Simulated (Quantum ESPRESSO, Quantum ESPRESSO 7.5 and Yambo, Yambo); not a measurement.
# Quasiparticle gap of ZrS2 (P-3m1) in Yambo

How does a plane-wave GW calculation on ZrS2 (P-3m1) run from the first input to the gap?

Program: Quantum ESPRESSO 7.5 and Yambo 5.3.0. Level of theory: PBE and many-body steps on it, plane waves. Results are calculated unless marked as measured.

**What was measured.**

- Gap 1.68 eV: fundamental indirect gap, quoted from earlier experiment; bulk crystal (quoted in “Stress-Tuned Optical Transitions in Layered 1T-MX2 (M= Hf, Zr, Sn; X= S, Se) Crystals”, 2022, arxiv:2210.12074).

Most raw output is cut from this account.

### Step 1. The starting structure

Symmetry: P-3m1, No. 164, trigonal system. Conventional cell: a = 3.691 Å, b = 3.691 Å, c = 6.041 Å, α = 90.00°, β = 90.00°, γ = 120.00°. Zr has 6 S at 2.57 Å nearest. S has 3 Zr at 2.57 Å nearest. Farther neighbours and most contacts between anions are not listed.

The cell and positions are those that the Materials Project relaxed with its own functionals (PBE, PBE+U or r2SCAN), kept fixed.

### Step 2. Ground state

This step: Quantum ESPRESSO 7.5; DFT, PBE, plane waves, norm-conserving pseudopotentials.

The ground-state density comes first.

pw.in reads:

```
&control
  calculation = 'scf'
  prefix = 'x'
  outdir = 'o'
  pseudo_dir = 'pseudo'
/
&system
  ibrav = 0
  nat = 3
  ntyp = 2
  ecutwfc = 58.0
  nbnd = 17
  force_symmorphic = .true.
/
&electrons
  conv_thr = 1e-10
  electron_maxstep = 80
  mixing_beta = 0.5
/
ATOMIC_SPECIES
  Zr 91.224 Zr.upf
  S 32.06 S.upf
CELL_PARAMETERS angstrom
  3.6913825498 0.0000000000 0.0000000000
  -1.8456912749 3.1968310632 0.0000000000
  0.0000000000 0.0000000000 6.0410770100
ATOMIC_POSITIONS crystal
  Zr 0.0000000000 0.0000000000 0.0000000000
  S 0.6666666667 0.3333333333 0.7620900300
  S 0.3333333333 0.6666666667 0.2379099700
K_POINTS automatic
  6 6 4 0 0 0
```

Started as:

```sh
$ OMP_NUM_THREADS=1 mpirun -n 4 pw.x -nk 4 -in pw.in > pw.out
```

Run time: 9.1 s. Hardware: 4 MPI ranks of Arm Neoverse V1, shared host; peak memory 0.26 GiB.

This step gave:

```
total energy               : -1982.7689 eV
gap                        : 1.069 eV
k of the valence top       : 0, 0, 0
k of the conduction bottom : 0, -0.5, -0.5
least direct gap           : 1.628 eV
```

The gap is indirect, with the least direct gap 0.56 eV higher.

### Step 3. Bands along the symmetry lines

The cheap functional maps the bands first; the places of the edges decide which points the dearer methods must see.

pw.in reads:

```
&control
  calculation = 'bands'
  prefix = 'x'
  outdir = 'o'
  pseudo_dir = 'pseudo'
/
&system
  ibrav = 0
  nat = 3
  ntyp = 2
  ecutwfc = 58.0
  nbnd = 18
  force_symmorphic = .true.
/
&electrons
  conv_thr = 1e-9
  electron_maxstep = 80
  diago_full_acc = .true.
  diago_thr_init = 5e-6
/
ATOMIC_SPECIES
  Zr 91.224 Zr.upf
  S 32.06 S.upf
CELL_PARAMETERS angstrom
  3.6913825498 0.0000000000 0.0000000000
  -1.8456912749 3.1968310632 0.0000000000
  0.0000000000 0.0000000000 6.0410770100
ATOMIC_POSITIONS crystal
  Zr 0.0000000000 0.0000000000 0.0000000000
  S 0.6666666667 0.3333333333 0.7620900300
  S 0.3333333333 0.6666666667 0.2379099700
K_POINTS crystal
  75
  0.00000000 0.00000000 0.00000000 1
  0.06250000 0.00000000 0.00000000 1
  0.12500000 0.00000000 0.00000000 1
  0.18750000 0.00000000 0.00000000 1
  0.25000000 0.00000000 0.00000000 1
  0.31250000 0.00000000 0.00000000 1
  0.37500000 0.00000000 0.00000000 1
  0.43750000 0.00000000 0.00000000 1
  0.50000000 0.00000000 0.00000000 1
  0.47916667 0.04166667 0.00000000 1
  0.45833333 0.08333333 0.00000000 1
  0.43750000 0.12500000 0.00000000 1
  0.41666666 0.16666666 0.00000000 1
  0.39583333 0.20833333 0.00000000 1
  0.37500000 0.25000000 0.00000000 1
  0.35416666 0.29166666 0.00000000 1
  0.33333333 0.33333333 0.00000000 1
  0.29166666 0.29166666 0.00000000 1
  0.25000000 0.25000000 0.00000000 1
  0.20833333 0.20833333 0.00000000 1
  0.16666666 0.16666666 0.00000000 1
  0.12500000 0.12500000 0.00000000 1
  0.08333333 0.08333333 0.00000000 1
  0.04166667 0.04166667 0.00000000 1
  0.00000000 0.00000000 0.00000000 1
  0.00000000 0.00000000 0.06250000 1
  0.00000000 0.00000000 0.12500000 1
  0.00000000 0.00000000 0.18750000 1
  0.00000000 0.00000000 0.25000000 1
  0.00000000 0.00000000 0.31250000 1
  0.00000000 0.00000000 0.37500000 1
  0.00000000 0.00000000 0.43750000 1
  0.00000000 0.00000000 0.50000000 1
  0.06250000 0.00000000 0.50000000 1
  0.12500000 0.00000000 0.50000000 1
  0.18750000 0.00000000 0.50000000 1
  0.25000000 0.00000000 0.50000000 1
  0.31250000 0.00000000 0.50000000 1
  0.37500000 0.00000000 0.50000000 1
  0.43750000 0.00000000 0.50000000 1
  0.50000000 0.00000000 0.50000000 1
  0.47916667 0.04166667 0.50000000 1
  0.45833333 0.08333333 0.50000000 1
  0.43750000 0.12500000 0.50000000 1
  0.41666666 0.16666666 0.50000000 1
  0.39583333 0.20833333 0.50000000 1
  0.37500000 0.25000000 0.50000000 1
  0.35416666 0.29166666 0.50000000 1
  0.33333333 0.33333333 0.50000000 1
  0.29166666 0.29166666 0.50000000 1
  0.25000000 0.25000000 0.50000000 1
  0.20833333 0.20833333 0.50000000 1
  0.16666666 0.16666666 0.50000000 1
  0.12500000 0.12500000 0.50000000 1
  0.08333333 0.08333333 0.50000000 1
  0.04166667 0.04166667 0.50000000 1
  0.00000000 0.00000000 0.50000000 1
  0.50000000 0.00000000 0.50000000 1
  0.50000000 0.00000000 0.43750000 1
  0.50000000 0.00000000 0.37500000 1
  0.50000000 0.00000000 0.31250000 1
  0.50000000 0.00000000 0.25000000 1
  0.50000000 0.00000000 0.18750000 1
  0.50000000 0.00000000 0.12500000 1
  0.50000000 0.00000000 0.06250000 1
  0.50000000 -0.00000000 0.00000000 1
  0.33333333 0.33333333 0.50000000 1
  0.33333333 0.33333333 0.43750000 1
  0.33333333 0.33333333 0.37500000 1
  0.33333333 0.33333333 0.31250000 1
  0.33333333 0.33333333 0.25000000 1
  0.33333333 0.33333333 0.18750000 1
  0.33333333 0.33333333 0.12500000 1
  0.33333333 0.33333333 0.06250000 1
  0.33333333 0.33333333 0.00000000 1
```

Wall time 8.3 s (4 MPI ranks); peak memory 0.23 GiB.

Numbers from this step:

- gap: 1.023 eV
- k of the valence top: 0.125, 0, 0
- k of the conduction bottom: 0.5, 0, 0.5
- least direct gap: 1.628 eV

The gap is 1.023 eV, −0.046 eV from the run before at this level.

The electronic bands at the labelled points (eV, zero at the top of the highest filled band):

| point | band 9 | band 10 | band 11 | band 12 | band 13 | band 14 | band 15 | band 16 |
| --- | --- | --- | --- | --- | --- | --- | --- | --- |
| Γ | -2.77 | -0.09 | -0.09 | -0.05 | 1.58 | 1.58 | 2.42 | 5.00 |
| halfway | -2.49 | -2.42 | -0.98 | -0.36 | 1.49 | 2.70 | 3.02 | 4.84 |
| M | -2.45 | -2.35 | -1.65 | -1.17 | 1.19 | 3.23 | 3.49 | 5.67 |
| halfway | -2.28 | -2.11 | -2.02 | -1.46 | 1.86 | 3.17 | 3.26 | 5.02 |
| K | -3.26 | -1.98 | -1.98 | -1.42 | 2.19 | 3.18 | 3.18 | 4.99 |
| halfway | -2.88 | -2.19 | -1.59 | -0.46 | 1.93 | 2.45 | 3.32 | 4.43 |
| Γ | -2.77 | -0.09 | -0.09 | -0.05 | 1.58 | 1.58 | 2.42 | 5.00 |
| halfway | -2.76 | -0.77 | -0.14 | -0.14 | 1.57 | 1.57 | 2.63 | 5.13 |
| A | -2.75 | -1.57 | -0.18 | -0.18 | 1.56 | 1.56 | 2.74 | 5.28 |
| halfway | -2.51 | -2.06 | -0.97 | -0.66 | 1.41 | 2.74 | 3.30 | 4.44 |
| L | -2.56 | -2.20 | -0.97 | -0.79 | 1.02 | 3.23 | 3.49 | 5.29 |
| halfway | -2.30 | -2.24 | -1.72 | -1.08 | 1.65 | 3.18 | 3.21 | 4.97 |
| H | -3.04 | -1.85 | -1.75 | -1.75 | 2.29 | 2.93 | 2.93 | 5.50 |
| halfway | -2.48 | -1.84 | -1.63 | -0.64 | 2.09 | 2.18 | 3.47 | 4.65 |
| A | -2.75 | -1.57 | -0.18 | -0.18 | 1.56 | 1.56 | 2.74 | 5.28 |
| jump to L | -2.56 | -2.20 | -0.97 | -0.79 | 1.02 | 3.23 | 3.49 | 5.29 |
| halfway | -2.51 | -2.23 | -1.20 | -1.07 | 1.12 | 3.23 | 3.49 | 5.47 |
| M | -2.45 | -2.35 | -1.65 | -1.17 | 1.19 | 3.23 | 3.49 | 5.67 |
| jump to H | -3.04 | -1.85 | -1.75 | -1.75 | 2.29 | 2.93 | 2.93 | 5.50 |
| halfway | -3.19 | -1.86 | -1.86 | -1.62 | 2.24 | 3.05 | 3.05 | 5.24 |
| K | -3.26 | -1.98 | -1.98 | -1.42 | 2.19 | 3.18 | 3.18 | 4.99 |

### Step 4. Empty states on the mesh, 6×6×4 mesh, 309 bands

The sums over transitions need many empty states on a uniform mesh; this step solves for them.

pw.in reads:

```
&control
  calculation = 'nscf'
  prefix = 'x'
  outdir = 'o'
  pseudo_dir = 'pseudo'
/
&system
  ibrav = 0
  nat = 3
  ntyp = 2
  ecutwfc = 58.0
  nbnd = 309
  force_symmorphic = .true.
/
&electrons
  conv_thr = 1e-9
  electron_maxstep = 80
  diago_full_acc = .true.
  diago_thr_init = 5e-6
/
ATOMIC_SPECIES
  Zr 91.224 Zr.upf
  S 32.06 S.upf
CELL_PARAMETERS angstrom
  3.6913825498 0.0000000000 0.0000000000
  -1.8456912749 3.1968310632 0.0000000000
  0.0000000000 0.0000000000 6.0410770100
ATOMIC_POSITIONS crystal
  Zr 0.0000000000 0.0000000000 0.0000000000
  S 0.6666666667 0.3333333333 0.7620900300
  S 0.3333333333 0.6666666667 0.2379099700
K_POINTS automatic
  6 6 4 0 0 0
```

Run time: 96 s. Hardware: 4 MPI ranks; peak memory 0.61 GiB.

This step gave:

| Property | Result |
| --- | --- |
| gap | 1.069 eV |
| k of the valence top | 0, 0, 0 |
| k of the conduction bottom | 0, -0.5, -0.5 |
| least direct gap | 1.628 eV |
| k points computed | 24 |
| lowest point of the top converged band, above the valence top | 138.1203 eV |

On this mesh the gap is 1.069 eV.

### Step 5. Conversion and set-up

This step: Yambo 5.3.0; conversion and set-up on PBE, plane waves, norm-conserving pseudopotentials.

The states are converted to the many-body program's format and the q mesh is built.

Started as:

```sh
$ (cd o/x.save; p2y > p2y.log; mv SAVE ../..); yambo > setup.log
```

### Step 6. Screening and self-energy, 6×6×4 mesh, 133 bands, screening to 136.1 eV

Now the one-shot GW correction: screening in the RPA, then the self-energy of the levels asked for.

This step: G0W0 on PBE, plane waves, norm-conserving pseudopotentials.

gw2.in reads:

```
HF_and_locXC
gw0
dyson
ppa
em1d
rim_cut
RandQpts= 1000000
RandGvec= 1 RL
EXXRLvcs= 58 Ry
VXCRLvcs= 232 Ry
Chimod= "HARTREE"
% BndsRnXp
 1 | 133 |
%
NGsBlkXp= 10 Ry
% LongDrXp
 1 | 1 | 1 |
%
% GbndRnge
 1 | 133 |
%
DysSolver= "n"
ExtendOut
PPAPntXp= 27.21138 eV
% QPkrange
 1 | 1 | 11 | 14 |
 12 | 12 | 11 | 14 |
%
```

Started as:

```sh
$ OMP_NUM_THREADS=1 mpirun -n 4 yambo -F gw2.in -J gw2 -C gw2 > gw2.log
```

Numbers from this step:

```yaml
g0w0_gap_on_the_points_computed: 2.129 eV
starting_gap_on_the_mesh: 1.069 eV
k_of_the_valence_top: 0, 0, 0
k_of_the_conduction_bottom: 0, -0.5, -0.5
least_direct_g0w0_gap_on_the_computed_points: 2.881 eV
z_at_the_valence_top: 0.7726
z_at_the_conduction_bottom: 0.7889
```

The gap on the mesh goes from 1.07 eV to 2.13 eV, a correction of +1.06 eV.

Limits: finite bands, cutoff and mesh; no spin-orbit coupling. v1 is the top filled band, c1 the lowest empty one. The levels before and after the correction (eV, zero at the valence-band top of each column):

|  | conduction bottom | valence top |
| --- | --- | --- |
| Kohn-Sham | 1.07 | 0.00 |
| G0W0 | 2.13 | 0.00 |

|  | level | energy (eV) |
| --- | --- | --- |
| Kohn-Sham | Γ v2 | -0.042 |
| Kohn-Sham | Γ v1 | 0.000 |
| Kohn-Sham | Γ c1-c2 | 1.628 |
| Kohn-Sham | (0 -0.5 -0.5) v2 | -0.928 |
| Kohn-Sham | (0 -0.5 -0.5) v1 | -0.748 |
| Kohn-Sham | (0 -0.5 -0.5) c1 | 1.069 |
| Kohn-Sham | (0 -0.5 -0.5) c2 | 3.272 |
| G0W0 | Γ v2 | -0.023 |
| G0W0 | Γ v1 | 0.000 |
| G0W0 | Γ c1-c2 | 2.881 |
| G0W0 | (0 -0.5 -0.5) v2 | -0.987 |
| G0W0 | (0 -0.5 -0.5) v1 | -0.796 |
| G0W0 | (0 -0.5 -0.5) c1 | 2.129 |
| G0W0 | (0 -0.5 -0.5) c2 | 4.710 |

### Step 7. Where the time went

Times are wall times on the hardware named with each run, good to a factor of about two.

| step | time | memory (GiB) |
| --- | --- | --- |
| ground state | 9.1 s | 0.26 |
| bands along the symmetry lines | 8.3 s | 0.23 |
| empty states on the mesh | 96 s | 0.61 |

### Step 8. Results

| Property | Result |
| --- | --- |
| PBE gap | 1.02 eV, indirect |
| G0W0 gap on the mesh | 2.13 eV |
| G0W0 gap over the zone (rigid shift) | 2.08 eV |
| GW settings | 6×6×4 mesh, 133 bands, screening to 136.1 eV, Godby-Needs plasmon pole |
| known limits | not at the basis limit; no spin-orbit coupling |

What this shows: G0W0 moves the gap on the mesh from 1.07 eV to 2.13 eV (+1.06 eV), with Z of 0.77 and 0.79 at the edges. The mesh misses the band edges by 0.05 eV in all; a rigid shift gives 2.08 eV for the zone. Only 2 of the mesh's irreducible points were corrected, so a valley elsewhere could overtake. The dearest step here is «screening and self-energy». Against experiment, by G0W0@PBE: the gap of 2.08 eV lies +0.40 eV from the measured 1.68 eV (indirect, quoted 2022). The calculation has static nuclei and no excitons; a measured gap holds zero-point and thermal motion, which mostly lowers it. Bands and cutoff are finite, so the gap is not at the basis limit. The miss can reach some tenths of an eV and take either sign; the mesh is an error of its own. In the G0W0 run levels were corrected at 2 k points alone, so a gap called «on the mesh» is the least over those, and an edge elsewhere would be missed. The many-body steps are scalar-relativistic: spin-orbit coupling is not in them.

[Paths, hosts, dates, memory and timing lines, banners, echoed tables and standing remarks are left out of the program output.]

[Logs are printed without paths, hosts, clocks, repeated set-up lines and the standing remarks that a program may print on its own settings, such as how far it seeks lower states.]

[Runs of the session that timed out or met a known fault of the program may be left out.]

[Hosts, paths, dates, database ids (printed as entryN), source tags and the programs' standing remarks are cut or masked in the printed files.]
